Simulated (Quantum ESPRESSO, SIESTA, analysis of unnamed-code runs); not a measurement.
**Cu2O (Pn-3m):V_Cu (site 1), a ladder of methods on one cell (SIESTA)**

We place the charge-transition levels of V_Cu (site 1) in Cu2O (Pn-3m) with atom-centred orbitals, then repeat the energies at other levels of method to see what holds. Model: a cell of 72 host atoms with 1 Cu taken out.

Method: SIESTA numerical-orbital DFT, PBEsol, DZP basis, PseudoDojo 0.4.1 potentials converted to PSML; charged supercells in a uniform background, point-charge correction with alignment at far sites, in SIESTA 5.4.2.

In doubt: a PseudoDojo file used here is known to give poor structures and forces, which bears on pressures, cells, forces and phonons.

### 1. Starting point

The cell holds 71 atoms: 47 Cu and 24 O. Cell: a = 9.489 Å, b = 12.003 Å, c = 8.487 Å, α = 90.0°, β = 90.0°, γ = 108.4°. It derives from Cu2O (space group Pn-3m). Nearest the centre at fractional (0.500, 0.375, 0.625): O35 at 1.84 Å, O31 at 1.84 Å, Cu65 at 3.00 Å, Cu23 at 3.00 Å, Cu26 at 3.00 Å, Cu58 at 3.00 Å, Cu28 at 3.00 Å, Cu25 at 3.00 Å.

As a file:

```xyz
71
Lattice="8.4873 4.2436 0.0000 -8.4873 8.4873 0.0000 0.0000 0.0000 8.4873" Properties=species:S:1:pos:R:3 pbc="T T T"
Cu    1.0609    1.0609    1.0609
Cu    1.0609    5.3045    1.0609
Cu    5.3045    5.3045    1.0609
Cu   -1.0609    3.1827    1.0609
Cu    3.1827    3.1827    1.0609
Cu    3.1827    7.4264    1.0609
Cu   -1.0609    1.0609    3.1827
Cu   -1.0609    5.3045    3.1827
Cu    3.1827    5.3045    3.1827
Cu   -3.1827    3.1827    3.1827
Cu    1.0609    3.1827    3.1827
Cu    5.3045    3.1827    3.1827
O     0.0000    0.0000    0.0000
O     0.0000    4.2436    0.0000
O     4.2436    4.2436    0.0000
O    -2.1218    2.1218    2.1218
O     2.1218    2.1218    2.1218
O     2.1218    6.3655    2.1218
Cu    1.0609    1.0609    5.3045
Cu    5.3045    5.3045    5.3045
Cu   -1.0609    3.1827    5.3045
Cu    3.1827    3.1827    5.3045
Cu    3.1827    7.4264    5.3045
Cu   -1.0609    1.0609    7.4264
Cu   -1.0609    5.3045    7.4264
Cu    3.1827    5.3045    7.4264
Cu   -3.1827    3.1827    7.4264
Cu    1.0609    3.1827    7.4264
Cu    5.3045    3.1827    7.4264
O     0.0000    0.0000    4.2436
O     0.0000    4.2436    4.2436
O     4.2436    4.2436    4.2436
O    -2.1218    2.1218    6.3655
O     2.1218    2.1218    6.3655
O     2.1218    6.3655    6.3655
Cu   -3.1827    5.3045    1.0609
Cu   -3.1827    9.5482    1.0609
Cu    1.0609    9.5482    1.0609
Cu   -5.3045    7.4264    1.0609
Cu   -1.0609    7.4264    1.0609
Cu   -1.0609   11.6700    1.0609
Cu   -5.3045    5.3045    3.1827
Cu   -5.3045    9.5482    3.1827
Cu   -1.0609    9.5482    3.1827
Cu   -7.4264    7.4264    3.1827
Cu   -3.1827    7.4264    3.1827
Cu    1.0609    7.4264    3.1827
O    -4.2436    4.2436    0.0000
O    -4.2436    8.4873    0.0000
O     0.0000    8.4873    0.0000
O    -6.3655    6.3655    2.1218
O    -2.1218    6.3655    2.1218
O    -2.1218   10.6091    2.1218
Cu   -3.1827    5.3045    5.3045
Cu   -3.1827    9.5482    5.3045
Cu    1.0609    9.5482    5.3045
Cu   -5.3045    7.4264    5.3045
Cu   -1.0609    7.4264    5.3045
Cu   -1.0609   11.6700    5.3045
Cu   -5.3045    5.3045    7.4264
Cu   -5.3045    9.5482    7.4264
Cu   -1.0609    9.5482    7.4264
Cu   -7.4264    7.4264    7.4264
Cu   -3.1827    7.4264    7.4264
Cu    1.0609    7.4264    7.4264
O    -4.2436    4.2436    4.2436
O    -4.2436    8.4873    4.2436
O     0.0000    8.4873    4.2436
O    -6.3655    6.3655    6.3655
O    -2.1218    6.3655    6.3655
O    -2.1218   10.6091    6.3655
```

The host's dielectric constants go in as inputs: 10.93 for the electrons alone, 12.03 with the ions, from a response run on this crystal (DFPT, PBEsol, Quantum ESPRESSO) at that run's own cell.

The cell's shortest repeat is 8.5 Å.

The primitive cell was relaxed at this level beforehand, to 76.42 Å³.

The defect-free supercell was relaxed beforehand, from displaced atoms: they ended at most 0.03 Å from the sites they started about, so the symmetric structure holds.

### 2. Band edges

Levels are counted from the valence top, which comes from the unit cell, dense mesh; the energy of the host comes from the defect-free supercell at the defects' own k-points, so that the host's part of the sampling error cancels.

Contents of host.fdf:

```
SystemName                      Cu2O
SystemLabel                     host
NumberOfSpecies                 2
NumberOfAtoms                   6
%block ChemicalSpeciesLabel
  1   29 Cu
  2    8 O
%endblock ChemicalSpeciesLabel
LatticeConstant                 1.0 Ang
%block LatticeVectors
     4.243638000     0.000000000     0.000000000
     0.000000000     4.243638000     0.000000000
     0.000000000     0.000000000     4.243638000
%endblock LatticeVectors
AtomicCoordinatesFormat         Fractional
%block AtomicCoordinatesAndAtomicSpecies
     0.250000118     0.250000118     0.250000118  1
     0.749999882     0.749999882     0.250000118  1
     0.749999882     0.250000118     0.749999882  1
     0.250000118     0.749999882     0.749999882  1
     0.000000000     0.000000000     0.000000000  2
     0.500000000     0.500000000     0.500000000  2
%endblock AtomicCoordinatesAndAtomicSpecies
%block kgrid.MonkhorstPack
    8   0   0  0.00
    0   8   0  0.00
    0   0   8  0.00
%endblock kgrid.MonkhorstPack
XC.Functional                   GGA
XC.Authors                      PBEsol
PAO.BasisSize                   DZP
PAO.EnergyShift                 0.005 Ry
Mesh.Cutoff                     300 Ry
OccupationFunction              FD
ElectronicTemperature           0.01 eV
MaxSCFIterations                150
SCF.MustConverge                true
SCF.Mixer.Method                Pulay
SCF.Mixer.Weight                0.2
SCF.Mixer.History               10
SCF.DM.Tolerance                1.0e-4
SCF.H.Tolerance                 1.0e-3 eV
WriteForces                     true
Charge.Mulliken                 end
```

Command:

```
$ OMP_NUM_THREADS=1 siesta host.fdf > host.out
```

The program printed:

```text
Version         : 5.4.2

                           ***********************
                           *  WELCOME TO SIESTA  *
                           ***********************

[...]
reinit: Reading from file host.fdf

reinit: -----------------------------------------------------------------------
reinit: System Name: Cu2O
reinit: -----------------------------------------------------------------------
reinit: System Label: host
reinit: -----------------------------------------------------------------------

initatom: Reading input for the pseudopotentials and atomic orbitals ----------
Species number:   1 Atomic number:   29 Label: Cu
Species number:   2 Atomic number:    8 Label: O

[... pseudopotential checks and orbital generation ...]

prinput: Basis input

PAO.BasisType split

%block ChemicalSpeciesLabel
    1   29 Cu                      # Species index, atomic number, species label
    2    8 O                       # Species index, atomic number, species label
%endblock ChemicalSpeciesLabel

%block PAO.Basis                 # Define Basis set
# WARNING: This information might be incomplete!
[...]
siesta: Final energy (eV):
siesta:  Band Struct. =   -3054.824283
siesta:       Kinetic =   10074.890907
siesta:       Hartree =    7539.437811
siesta:         Exch. =   -2583.104846
siesta:         Corr. =    -153.734936
siesta:   Exch.-corr. =   -2736.839782
siesta:  Ion-electron =  -25348.127574
siesta:       Ion-ion =  -11042.057831
siesta:         Total =  -21512.696468
siesta:         Fermi =      -2.602012
[...]
siesta: Stress tensor (static) (eV/Ang**3):
siesta:     0.000159    0.000000   -0.000000
siesta:    -0.000000    0.000159    0.000000
siesta:    -0.000000   -0.000000    0.000159
[...]
siesta: Cell volume =         76.421400 Ang**3
[...]
siesta: Pressure (static):
siesta:                Solid            Molecule  Units
siesta:          -0.00000173         -0.00000174  Ry/Bohr**3
siesta:          -0.00015858         -0.00016012  eV/Ang**3
siesta:          -0.25408025         -0.25653874  kBar
[...]
mulliken: Qtot =       88.000

Mulliken Atomic Populations:
Atom #   charge [q] valence [e]  Species
     1     0.442812   18.557188  Cu
     2     0.442812   18.557188  Cu
     3     0.442812   18.557188  Cu
     4     0.442812   18.557188  Cu
     5    -0.885622    6.885622  O
     6    -0.885625    6.885625  O
 Total    -0.000000

Job completed
```

The job ended after 46 s (1 MPI rank of Arm Neoverse V1, shared host; peak memory 0.23 GiB).

The gap at this level is 0.46 eV.

Test of the sampling: at one point at (¼, ¼, ¼) the host's energy lies 4 meV an atom below its value on the primitive cell's dense mesh, close enough for the relaxations.

[end of part 1 of 3]

[Logs are printed without paths, hosts, clocks, repeated set-up lines and the standing remarks that a program may print on its own settings, such as how far it seeks lower states.]

[Hosts, paths, dates, database ids (printed as entryN), source tags and the programs' standing remarks are cut or masked in the printed files.]

[For some hosts the program warned that the k-mesh of the response run may be too coarse for force constants and the static dielectric constant; such warnings are not shown here.]

[Charge tables in the logs are Mulliken or Hirshfeld populations, whose sizes and signs can differ; where basis functions stand at a vacancy, SIESTA counts their charge against the missing atom's valence.]

[In relaxation paths of CP2K, step 0 can be the structure after the first move, since the trajectory file begins there, and the last row can be the final structure solved once more.]

[This study's Quantum ESPRESSO runs used version 7.5.]
